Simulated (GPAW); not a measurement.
Planning a run of GPAW 26.7.0 on CuI (Cmcm). The input:

```python
import json
import numpy as np
from gpaw.mpi import world
from gpaw.response.g0w0 import G0W0

gw = G0W0('full.gpw',
    filename='gw',
    kpts=[0],
    bands=(16, 20),
    ecut=39,
    nbands=66,
    integrate_gamma='WS',
    ppa=True)
gw.calculate()
res = {mode: {k: v for k, v in r.items() if k != 'sigma_eskwn'}
       for mode, r in gw.all_results.items()}

if world.rank == 0:
    with open('result.json', 'w') as f:
        json.dump(res, f, default=lambda x: x.tolist())
```

```sh
mpirun -n 4 gpaw python run.py
```

The stored states that it reads are on a 4×4×4 mesh. Symmetry: Cmcm, No. 63, orthorhombic system. The conventional cell has a = 7.466 Å, b = 7.422 Å, c = 4.307 Å, α = 90.00°, β = 90.00°, γ = 90.00°. Nearest to Cu lie 2 Cu at 2.46 Å and 3 I at 2.58 to 2.59 Å. I has 3 Cu at 2.58 to 2.59 Å nearest. Farther neighbours and most contacts between anions are not listed.

**Question.** Estimate wall time and host memory on 4 MPI ranks of Arm Neoverse V2, shared host.

It took 81 s; on shared hardware allow 41 s to 2.7 min. Peak host memory was 1.8 GiB.

The screening grows as filled bands × empty bands × pairs of k points, times the square of the screening basis for the matrix.

[Paths, hosts, dates, memory and timing lines, banners, echoed tables and standing remarks are left out of the program output.]

[Logs are printed without paths, hosts, clocks, repeated set-up lines and the standing remarks that a program may print on its own settings, such as how far it seeks lower states.]

[Runs of the session that timed out or met a known fault of the program may be left out.]

[Hosts, paths, dates, database ids (printed as entryN), source tags and the programs' standing remarks are cut or masked in the printed files.]
